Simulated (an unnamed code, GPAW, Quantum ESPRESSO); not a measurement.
# GaP: valence-band photoemission, part 4 of 9

What would valence photoemission of GaP look like, and what sets its shape?

unnamed code, Quantum ESPRESSO 7.5 and GPAW 26.7.0; DFT, PBEsol, plane-wave PAW, default files, scalar-relativistic (the session's first sound run).

So far, gap on the path (eV): step 2 (the base run, PBEsol) 1.47; step 3 (with spin–orbit coupling, PBEsol spin-orbit) 1.44; step 4 (with LDA) 1.44.

**6. Quantum ESPRESSO: denser mesh**

Level of this step: DFT, PBEsol, plane waves, ultrasoft GBRV pseudopotentials, scalar-relativistic (Quantum ESPRESSO).

The levels for the density of states are solved on the fixed potential, without another SCF cycle.

Contents of nscf.in:

```
&control
  calculation = 'nscf'
  prefix = 'pes'
  outdir = './tmp'
  pseudo_dir = './pp'
  verbosity = 'high'
/
&system
  ibrav = 0
  nat = 2
  ntyp = 2
  ecutwfc = 40.0
  ecutrho = 200.0
  occupations = 'smearing'
  nbnd = 20
  smearing = 'fd'
  degauss = 0.00147
/
&electrons
  conv_thr = 2e-09
  mixing_beta = 0.5
  electron_maxstep = 120
  diago_full_acc = .true.
/
ATOMIC_SPECIES
Ga 69.7230 ga_pbesol_v1.4.uspp.F.UPF
P 30.9738 p_pbesol_v1.5.uspp.F.UPF
CELL_PARAMETERS angstrom
 0.000000000 2.725250000 2.725250000
 2.725250000 0.000000000 2.725250000
 2.725250000 2.725250000 0.000000000
ATOMIC_POSITIONS crystal
Ga 0.000000000 0.000000000 0.000000000
P 0.750000000 0.750000000 0.750000000
K_POINTS automatic
14 14 14 0 0 0
```

Run with:

```console
$ OMP_NUM_THREADS=1 mpirun -n 2 pw.x -nk 2 -in nscf.in > nscf.out
```

The program printed:

```text
[banner, memory and clock lines left out]
Program PWSCF v.7.5 starts

          URL

     Atomic positions and unit cell read from directory:
     ./tmp/pes.save/

     Message from routine setup:
     using ibrav=0 with symmetry is DISCOURAGED, use correct ibrav instead

     G-vector sticks info

     bravais-lattice index     =            0
     lattice parameter (alat)  =       7.2832  a.u.
     unit-cell volume          =     273.1780 (a.u.)^3
     number of atoms/cell      =            2
     number of atomic types    =            2
     number of electrons       =        24.00
     number of Kohn-Sham states=           20
     kinetic-energy cutoff     =      40.0000  Ry
     charge density cutoff     =     200.0000  Ry
     Exchange-correlation= SLA  PW   PSX  PSC
                           (   1   4  10   8   0   0   0)

     celldm(1)=   7.283166  celldm(2)=   0.000000  celldm(3)=   0.000000
     celldm(4)=   0.000000  celldm(5)=   0.000000  celldm(6)=   0.000000

     crystal axes: (cart. coord. in units of alat)
               a(1) = (   0.000000   0.707107   0.707107 )
               a(2) = (   0.707107   0.000000   0.707107 )
               a(3) = (   0.707107   0.707107   0.000000 )

     reciprocal axes: (cart. coord. in units 2 pi/alat)
               b(1) = ( -0.707107  0.707107  0.707107 )
               b(2) = (  0.707107 -0.707107  0.707107 )
               b(3) = (  0.707107  0.707107 -0.707107 )

     PseudoPot. # 1 for Ga read from file:
     ./pp/ga_pbesol_v1.4.uspp.F.UPF
     Pseudo is Ultrasoft + core correction, Zval = 19.0
     Generated by new atomic code, or converted to UPF format
     Using radial grid of  871 points,  6 beta functions with:
                l(1) =   0
                l(2) =   0
                l(3) =   1
                l(4) =   1
                l(5) =   2
                l(6) =   2
     Q(r) pseudized with  8 coefficients,  rinner =    1.250   1.250   1.250
                                                       1.250   1.250

     PseudoPot. # 2 for P  read from file:
     ./pp/p_pbesol_v1.5.uspp.F.UPF
     Pseudo is Ultrasoft + core correction, Zval =  5.0
     Generated by new atomic code, or converted to UPF format
     Using radial grid of  903 points,  6 beta functions with:
                l(1) =   0
                l(2) =   0
                l(3) =   1
                l(4) =   1
                l(5) =   2
                l(6) =   2
     Q(r) pseudized with  8 coefficients,  rinner =    1.300   1.300   1.300
                                                       1.300   1.300

     atomic species   valence    mass     pseudopotential
     Ga               19.00    69.72300     Ga( 1.00)
     P                 5.00    30.97380     P ( 1.00)

     24 Sym. Ops. (no inversion) found

                                    s                        frac. trans.

      isym =  1     identity

 cryst.   s( 1) = (     1          0          0      )
                  (     0          1          0      )
                  (     0          0          1      )

 cart.    s( 1) = (  1.0000000 -0.0000000  0.0000000 )
                  ( -0.0000000  1.0000000  0.0000000 )
                  ( -0.0000000  0.0000000  1.0000000 )

      isym =  2     180 deg rotation - cart. axis [0,0,1]

 cryst.   s( 2) = (     0          1         -1      )
                  (     1          0         -1      )
                  (     0          0         -1      )

 cart.    s( 2) = ( -1.0000000  0.0000000  0.0000000 )
                  (  0.0000000 -1.0000000  0.0000000 )
                  (  0.0000000 -0.0000000  1.0000000 )

      isym =  3     180 deg rotation - cart. axis [0,1,0]

 cryst.   s( 3) = (     0         -1          1      )
                  (     0         -1          0      )
                  (     1         -1          0      )

 cart.    s( 3) = ( -1.0000000 -0.0000000 -0.0000000 )
                  (  0.0000000  1.0000000 -0.0000000 )
                  (  0.0000000  0.0000000 -1.0000000 )

      isym =  4     180 deg rotation - cart. axis [1,0,0]

 cryst.   s( 4) = (    -1          0          0      )
                  (    -1          0          1      )
                  (    -1          1          0      )

 cart.    s( 4) = (  1.0000000  0.0000000 -0.0000000 )
                  ( -0.0000000 -1.0000000 -0.0000000 )
                  ( -0.0000000 -0.0000000 -1.0000000 )

      isym =  5     120 deg rotation - cart. axis [-1,-1,-1]

 cryst.   s( 5) = (     0          0          1      )
[...]
cart.    s( 5) = (  0.0000000  1.0000000 -0.0000000 )
[...]
isym =  6     120 deg rotation - cart. axis [-1,1,1]

 cryst.   s( 6) = (     1         -1          0      )
[...]
cart.    s( 6) = ( -0.0000000 -1.0000000 -0.0000000 )
[...]
isym =  7     120 deg rotation - cart. axis [1,1,-1]

 cryst.   s( 7) = (    -1          1          0      )
[...]
cart.    s( 7) = ( -0.0000000  1.0000000  0.0000000 )
[...]
isym =  8     120 deg rotation - cart. axis [1,-1,1]

 cryst.   s( 8) = (     0          0         -1      )
[...]
cart.    s( 8) = (  0.0000000 -1.0000000  0.0000000 )
[...]
isym =  9     120 deg rotation - cart. axis [1,1,1]

 cryst.   s( 9) = (     0          1          0      )
[...]
cart.    s( 9) = ( -0.0000000  0.0000000  1.0000000 )
[...]
isym = 10     120 deg rotation - cart. axis [-1,1,-1]

 cryst.   s(10) = (    -1          0          1      )
[...]
cart.    s(10) = (  0.0000000 -0.0000000  1.0000000 )
[...]
isym = 11     120 deg rotation - cart. axis [1,-1,-1]

 cryst.   s(11) = (     1          0         -1      )
[...]
cart.    s(11) = (  0.0000000  0.0000000 -1.0000000 )
[...]
isym = 12     120 deg rotation - cart. axis [-1,-1,1]

 cryst.   s(12) = (     0         -1          0      )
[...]
cart.    s(12) = ( -0.0000000 -0.0000000 -1.0000000 )
[...]
isym = 13     inv. 180 deg rotation - cart. axis [1,1,0]

 cryst.   s(13) = (     1          0         -1      )
[...]
cart.    s(13) = (  0.0000000 -1.0000000  0.0000000 )
[...]
isym = 14     inv. 180 deg rotation - cart. axis [1,-1,0]

 cryst.   s(14) = (     0          1          0      )
[...]
cart.    s(14) = ( -0.0000000  1.0000000  0.0000000 )
[...]
0.0000   0.0000   0.0000   0.0000

          k = 0.2020 0.2020-0.2020 (  1164 PWs)   bands (ev):

[...]
16.7161  16.7161  17.2009  21.3481

     occupation numbers
[...]
0.0000   0.0000   0.0000   0.0000

          k = 0.2525 0.2525-0.2525 (  1161 PWs)   bands (ev):

[...]
17.1919  17.4640  17.4640  22.4862

     occupation numbers
[...]
0.0000   0.0000   0.0000   0.0000

          k = 0.3030 0.3030-0.3030 (  1170 PWs)   bands (ev):

[...]
17.8306  18.4862  18.4862  21.8237

     occupation numbers
[...]
0.0000   0.0000   0.0000   0.0000

          k =-0.3536-0.3536 0.3536 (  1170 PWs)   bands (ev):

[...]
18.3596  19.2085  19.2085  21.1280

     occupation numbers
[...]
0.0000   0.0000   0.0000   0.0000

          k = 0.1010-0.0000 0.0000 (  1199 PWs)   bands (ev):

[...]
occupation numbers
[...]
k = 0.1515 0.0505-0.0505 (  1181 PWs)   bands (ev):

[...]
occupation numbers
[...]
k = 0.2020 0.1010-0.1010 (  1172 PWs)   bands (ev):

[...]
occupation numbers
[...]
k = 0.2525 0.1515-0.1515 (  1173 PWs)   bands (ev):

[...]
occupation numbers
[...]
k = 0.3030 0.2020-0.2020 (  1164 PWs)   bands (ev):

[...]
occupation numbers
[...]
k = 0.3536 0.2525-0.2525 (  1163 PWs)   bands (ev):

[...]
occupation numbers
[...]
k =-0.3030-0.4041 0.4041 (  1172 PWs)   bands (ev):

[...]
occupation numbers
[...]
k =-0.2525-0.3536 0.3536 (  1170 PWs)   bands (ev):

[...]
occupation numbers
[...]
k =-0.2020-0.3030 0.3030 (  1168 PWs)   bands (ev):

[...]
k =-0.1515-0.2525 0.2525 (  1172 PWs)   bands (ev):

[...]
k =-0.1010-0.2020 0.2020 (  1174 PWs)   bands (ev):

[...]
k =-0.0505-0.1515 0.1515 (  1170 PWs)   bands (ev):

[...]
k = 0.0000-0.1010 0.1010 (  1185 PWs)   bands (ev):

[...]
k = 0.2020-0.0000 0.0000 (  1171 PWs)   bands (ev):

[...]
k = 0.2525 0.0505-0.0505 (  1170 PWs)   bands (ev):

[...]
k = 0.3030 0.1010-0.1010 (  1164 PWs)   bands (ev):

[...]
k = 0.3536 0.1515-0.1515 (  1167 PWs)   bands (ev):

[...]
k = 0.4041 0.2020-0.2020 (  1167 PWs)   bands (ev):

[...]
k =-0.2525-0.4546 0.4546 (  1165 PWs)   bands (ev):

[...]
k =-0.2020-0.4041 0.4041 (  1164 PWs)   bands (ev):

[...]
k =-0.1515-0.3536 0.3536 (  1168 PWs)   bands (ev):

[...]
k =-0.1010-0.3030 0.3030 (  1161 PWs)   bands (ev):

[...]
k =-0.0505-0.2525 0.2525 (  1173 PWs)   bands (ev):

[...]
k =-0.0000-0.2020 0.2020 (  1167 PWs)   bands (ev):

[...]
k = 0.3030-0.0000 0.0000 (  1178 PWs)   bands (ev):

[...]
k = 0.3536 0.0505-0.0505 (  1172 PWs)   bands (ev):

[...]
k =-0.2020-0.5051 0.5051 (  1164 PWs)   bands (ev):

[...]
k =-0.1515-0.4546 0.4546 (  1167 PWs)   bands (ev):

[...]
k =-0.1010-0.4041 0.4041 (  1164 PWs)   bands (ev):

[...]
k = 0.4041-0.0000 0.0000 (  1182 PWs)   bands (ev):

[...]
k = 0.0000-0.4041 0.4041 (  1163 PWs)   bands (ev):

[...]
k = 0.5556 0.0505-0.0505 (  1172 PWs)   bands (ev):

[...]
k = 0.0000-0.5051 0.5051 (  1154 PWs)   bands (ev):

[...]
k = 0.6061-0.0000 0.0000 (  1170 PWs)   bands (ev):

[...]
k =-0.7071 0.0000 0.0000 (  1162 PWs)   bands (ev):

[...]
k = 0.2020 0.1010 0.0000 (  1176 PWs)   bands (ev):

[...]
k = 0.2525 0.1515-0.0505 (  1176 PWs)   bands (ev):

[...]
k = 0.3030 0.2020-0.1010 (  1167 PWs)   bands (ev):

[...]
k = 0.3536 0.2525-0.1515 (  1160 PWs)   bands (ev):

[...]
k = 0.3030 0.1010 0.0000 (  1168 PWs)   bands (ev):

[...]
k = 0.3536 0.1515-0.0505 (  1170 PWs)   bands (ev):

[...]
k = 0.4041 0.2020-0.1010 (  1168 PWs)   bands (ev):

[...]
k = 0.4041 0.1010-0.0000 (  1168 PWs)   bands (ev):

[...]
k = 0.4546 0.1515-0.0505 (  1168 PWs)   bands (ev):

[...]
k = 0.5051 0.1010 0.0000 (  1166 PWs)   bands (ev):

[...]
k = 0.0000-0.4041 0.5051 (  1162 PWs)   bands (ev):

[...]
k = 0.0000-0.5051 0.6061 (  1161 PWs)   bands (ev):

[...]
k =-0.7071 0.1010 0.0000 (  1166 PWs)   bands (ev):

[...]
k = 0.4041 0.2020 0.0000 (  1169 PWs)   bands (ev):

[...]
k =-0.1515-0.4546 0.6566 (  1169 PWs)   bands (ev):

[...]
k =-0.1010-0.4041 0.6061 (  1170 PWs)   bands (ev):

[...]
k =-0.0505-0.3536 0.5556 (  1171 PWs)   bands (ev):

[...]
k =-0.0000-0.3030 0.5051 (  1168 PWs)   bands (ev):

[...]
occupation numbers
[...]
k =-0.1010-0.5051 0.7071 (  1169 PWs)   bands (ev):

[...]
occupation numbers
[...]
k =-0.0505-0.4546 0.6566 (  1163 PWs)   bands (ev):

[...]
occupation numbers
[...]
k = 0.0000-0.4041 0.6061 (  1168 PWs)   bands (ev):

[...]
occupation numbers
[...]
k =-0.7071 0.2020-0.0000 (  1172 PWs)   bands (ev):

[...]
19.0618  19.4322  21.0556  21.2040

     occupation numbers
[...]
0.0000   0.0000   0.0000   0.0000

          k =-0.1010-0.4041 0.7071 (  1167 PWs)   bands (ev):

[...]
17.7339  19.4253  21.3504  22.1914

     occupation numbers
[...]
0.0000   0.0000   0.0000   0.0000

          k =-0.0505-0.3536 0.6566 (  1166 PWs)   bands (ev):

   -86.2133 -86.2132 -86.2131  -6.9592  -6.8215  -6.8000  -6.7730  -6.7493
    -1.8626   1.0913   3.8273   4.4954  11.9391  12.5338  13.3834  14.3136
    18.1175  19.8869  20.7264  22.2536

     occupation numbers
     1.0000   1.0000   1.0000   1.0000   1.0000   1.0000   1.0000   1.0000
     1.0000   1.0000   1.0000   1.0000   0.0000   0.0000   0.0000   0.0000
     0.0000   0.0000   0.0000   0.0000

          k =-0.7071 0.3030-0.0000 (  1160 PWs)   bands (ev):

   -86.2132 -86.2131 -86.2130  -6.9615  -6.8190  -6.7986  -6.7749  -6.7480
    -1.7929   1.0276   4.0505   4.1934  11.8652  12.0717  14.0638  14.0821
    19.1282  19.4163  21.2358  21.3444

     occupation numbers
     1.0000   1.0000   1.0000   1.0000   1.0000   1.0000   1.0000   1.0000
     1.0000   1.0000   1.0000   1.0000   0.0000   0.0000   0.0000   0.0000
     0.0000   0.0000   0.0000   0.0000

     the Fermi energy is     8.2175 ev
     (compare with:     8.5741 eV, computed in scf)

     XML data file, pseudopotentials, collected wavefunctions

```

This step gave:

```yaml
fermi_energy: 8.218 eV
```

(Part 4 of 9 ends here.)

[Logs are printed without paths, hosts, clocks, repeated set-up lines and the standing remarks that a program may print on its own settings, such as how far it seeks lower states.]

[Hosts, paths, dates, database ids (printed as entryN), source tags and the programs' standing remarks are cut or masked in the printed files.]

[Maps of the electrostatic potential energy from the unnamed code leave out the sawtooth potential of an applied field or a dipole correction, so their vacuum need not be flat; work functions include it.]

[Peak lists hold at most the 14 tallest peaks of each spectrum; further lines can be left out.]
